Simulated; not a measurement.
# KS3Br (model structure): convergence and level of theory in optics, part 2 of 2

Aim: to see which settings the spectrum of KS3Br (model structure) depends on, and what each costs. The cell was made here by substitution or stacking, whether or not such a phase is known. It was built so: All I replaced by Br and O replaced by S in the R3m structure of KIO3.

DFT, PBE, plane-wave PAW, default files, scalar-relativistic, independent-particle optical response without local fields.

So far, electronic dielectric constant ε∞, mean over x, y and z (by symmetry where fewer were run): step 3 (spectrum) 4.74.

## (6) Sum at the mesh points, shifted, 5×5×5

Without k·p interpolation the sum runs over the mesh points alone, as most programs do it; it is cheaper and noisier.

This step: DFT, PBE, plane-wave PAW, default files, scalar-relativistic, independent-particle optical response without local fields.

input.yaml reads:

```yaml
crystal:
  lattice:
    - [3.7872630962, 2.1865773681, 3.3822926211]
    - [-3.7872630962, 2.1865773681, 3.3822926211]
    - [0.0, -4.3731547362, 3.3822926211]
  atoms:
    - { symbol: Br, position: [0.3700163366, 0.3700163366, 0.3700163366] }
    - { symbol: K, position: [0.0584057016, 0.0584057016, 0.0584057016] }
    - { symbol: S, position: [-0.0539270518, 0.6652025068, 0.6652025068] }
    - { symbol: S, position: [0.6652025068, 0.6652025068, -0.0539270518] }
    - { symbol: S, position: [0.6652025068, -0.0539270518, 0.6652025068] }
kpoints:
  mp_grid: { grid: [4, 4, 4] }
scf:
  occupations: { method: fixed }
hamiltonian:
  xc: pbe
  pseudopotentials: { kind: paw }
output:
  optics:
    e_range: [0, 30]
    de: 0.05
    sigma: 0.15
    nscf_kmesh: { grid: [5, 5, 5], shift: [0.5, 0.5, 0.5] }
    kdotp_interpolation: "off"
    bands: auto
```

Launch:

```console
$ dft run input.yaml --threads 2 --pin off --max-ram 5120MiB --backend cpu --events-out ev --progress --plain --runs-dir out
```

Numbers of over 12 decimals in the logs are rounded to 6 here.

The program printed:

```text
[...]
Crystal: 5 atoms, lattice volume = 168.056 Å³
Basis set: ecut = 420 eV, 3299 PW (Γ)
Bands: 22, of which v1, the nominal top of the filled ones, is band 17 counted from 1 (16 counted from 0)
[...]
k-points: 13 of 64 (time reversal used)
[...]
SCF 1 converged in 10 iterations: F = -7028.595770 eV  dr2 = 7.82e-13
[...]
SCF converged after 10 iterations
Free energy (F): -7028.595770 eV
[...]
Fermi energy:    1.794546 eV
[...]
(head of the table of spectra)
# eps_inf(xx yy zz) = 5.594470 5.594470 3.028960
# eps_inf_bands = all
# eps_inf_summed_bands(xx yy zz) = 5.587137 5.587137 3.020030
# eps_inf_completed(xx yy zz) = 5.594470 5.594470 3.028960
# k_sum = mesh_points (output.optics.kdotp_interpolation: off)
# eps_inf_relative_error = 0.0009
# f_sum_n_eff(xx yy zz) = 28.323434 28.323434 27.860807 of n_electrons = 34.000000
# f_sum_n_eff_momentum_only(xx yy zz) = 34.759846 34.759846 34.184495
# n_bands = 89
# n_bands_set_by = photon_energy
# valid_up_to_ev = 28.344621
# evaluated_top_ev = 59.800000
# all_electron_strengths = true
# band_completion = completed
# lanczos_steps = 8
# wanted_up_to_ev = 24.600000
```

It took 28 s on 2 threads of Arm Neoverse V1, shared host; peak memory 0.47 GiB; 54 s of CPU time.

Numbers from this step:

```
electronic dielectric constant ε∞, mean over x, y and z (by symmetry where fewer were run) : 4.739
centre of weight of the strongest loss peak in the window                                  : 22.27 eV
least direct gap on the mesh                                                               : 1.694 eV
bands summed                                                                               : 89
spectra valid up to                                                                        : 28.34 eV
electrons in the f-sum                                                                     : 28.32
```

The sum runs over mesh points 0.23 Å⁻¹ apart with no interpolation, so peaks are partly noise of the mesh and static values carry its error.

The Im ε, E ∥ x or y has structure finer than the step of the table below, so its rows give means over 1 eV, whole bins alone (the curve runs from 0 to 25.9 eV). Peaks (eV: height): base run 3.5: 10.3, 5.6: 11.6, 6.7: 6.01, 7.8: 7.92, 9.3: 3.15; sum at the mesh points, shifted, 5×5×5 3.5: 10.5, 5.6: 11.5, 6.7: 5.96, 7.8: 8.03, 9.4: 3.38.

The runs together, line E ∥ x or y. Im ε, E ∥ x or y against photon energy; means over each step:

| photon energy (eV) | base run | sum at the mesh points, shifted, 5×5×5 |
| --- | --- | --- |
| 1 | 5.0e-4 | 5.4e-4 |
| 2 | 1.02 | 1.02 |
| 3 | 5.70 | 5.69 |
| 4 | 5.21 | 5.23 |
| 5 | 1.15 | 1.15 |
| 6 | 4.78 | 4.78 |
| 7 | 4.66 | 4.63 |
| 8 | 5.09 | 5.13 |
| 9 | 2.40 | 2.40 |
| 10 | 1.99 | 1.98 |
| 11 | 1.72 | 1.71 |
| 12 | 1.11 | 1.11 |
| 13 | 1.22 | 1.23 |
| 14 | 0.778 | 0.774 |
| 15 | 0.537 | 0.540 |
| 16 | 0.463 | 0.465 |
| 17 | 0.352 | 0.351 |
| 18 | 0.374 | 0.377 |
| 19 | 0.478 | 0.472 |
| 20 | 0.884 | 0.880 |
| 21 | 0.848 | 0.853 |
| 22 | 0.444 | 0.448 |
| 23 | 0.296 | 0.289 |
| 24 | 0.264 | 0.267 |
| 25 | 0.192 | 0.191 |

ε∞ stays at 4.74, the least direct gap goes from 1.67 to 1.69 eV and the centre of weight of the strongest loss peak hardly moves (22.23 to 22.27 eV), in 29 % of the base run's time.

## (7) Another setting tried

In this try the input is made faulty on purpose, to show what that does.

Edit input.yaml of step 6 so:

```diff
@@ -6,3 +6,3 @@
   atoms:
-    - { symbol: Br, position: [0.3700163366, 0.3700163366, 0.3700163366] }
+    - { symbol: Br, position: [0.3700163366, 0.3700163366, 0.3700163366], spin: 2.0 }
     - { symbol: K, position: [0.0584057016, 0.0584057016, 0.0584057016] }
@@ -15,2 +15,3 @@
   occupations: { method: fixed }
+  max_iter: 60
 hamiltonian:
@@ -23,4 +24,3 @@
     sigma: 0.15
-    nscf_kmesh: { grid: [5, 5, 5], shift: [0.5, 0.5, 0.5] }
-    kdotp_interpolation: "off"
+    nscf_kmesh: { grid: [6, 6, 6] }
     bands: auto
```

The program printed:

```text
Error: inconsistent input (magnetization.spin_polarized): false but per-atom `spin:`, `per_species`, `initial_magnetization`, `magnetic_field`, or `spin_locking` is set
```

The job ended after 0.02 s (2 threads; peak memory 0.023 GiB).

The run ended with an error.

The program's message: “Error: inconsistent input (magnetization.spin_polarized): false but per-atom `spin:`, `per_species`, `initial_magnetization`, `magnetic_field`, or `spin_locking` is set”

The change that led to it: crystal.atoms[0].spin = 2.0.

The cure is to go back to the base run's input.

## (8) The ladder

Missteps, static runs and runs along another axis are left out of this table.

Times are for 2 threads of Arm Neoverse V1, shared host. Results by setting:

| no. | run | electronic dielectric constant ε∞, mean over x, y and z (by symmetry where fewer were run) | least direct gap on the mesh (eV) | time | memory (GiB) |
| --- | --- | --- | --- | --- | --- |
| 1 | spectrum | 4.739 | 1.670 | 96 s | 1.2 |
| 2 | functional PBEsol | 4.821 | 1.645 | 96 s | 1.2 |
| 3 | all-electron LAPW (k not converged) | 4.727 | 1.672 | 3.3 min | 0.83 |
| 4 | sum at the mesh points, shifted, 5×5×5 (k not converged) | 4.739 | 1.694 | 28 s | 0.47 |

## (9) What came out

- electronic dielectric constant ε∞, mean over x, y and z (by symmetry where fewer were run) (independent particles): 4.74
- absorption onset, first axis (α over 10⁴ cm⁻¹, or the direct gap if that lies higher): 1.71 eV
- main peak of Im epsilon, first axis: 5.62 eV
- centre of weight of the strongest loss peak in the window, first axis: 22.2 eV
- photocurrent from vertical transitions in a film 500 nm thick on a perfect mirror (two passes), AM1.5G, no front reflection, all carriers collected: 21.9 mA/cm²

**Reading.** ε∞, missteps apart, moves most in “functional PBEsol” (+2 %). It changes by under 1 % in “all-electron LAPW” and “sum at the mesh points, shifted, 5×5×5”. The absorption coefficient passes 10⁴ cm⁻¹ at 1.71 eV, inside the visible range. Across the runs of step 8 the electronic dielectric constant ε∞, mean over x, y and z (by symmetry where fewer were run) runs from 4.727 (all-electron LAPW (k not converged)) to 4.821 (functional PBEsol), while the wall time spans a factor of 7.0. Excitons and phonon-assisted transitions are missing, and so are local fields; PBE gaps are as a rule too small, which pulls the onset down and ε∞ up. In the base run ε includes the program's bounded estimate of what the bands above those summed add. The cell grew by 16 % in the relaxation, which can come from the guessed start or, where layers or molecules are weakly bound, from the missing dispersion term; a larger cell lowers ε.

[Logs are printed without paths, hosts, clocks, repeated set-up lines and the standing remarks that a program may print on its own settings, such as how far it seeks lower states.]

[Hosts, paths, dates, database ids (printed as entryN), source tags and the programs' standing remarks are cut or masked in the printed files.]
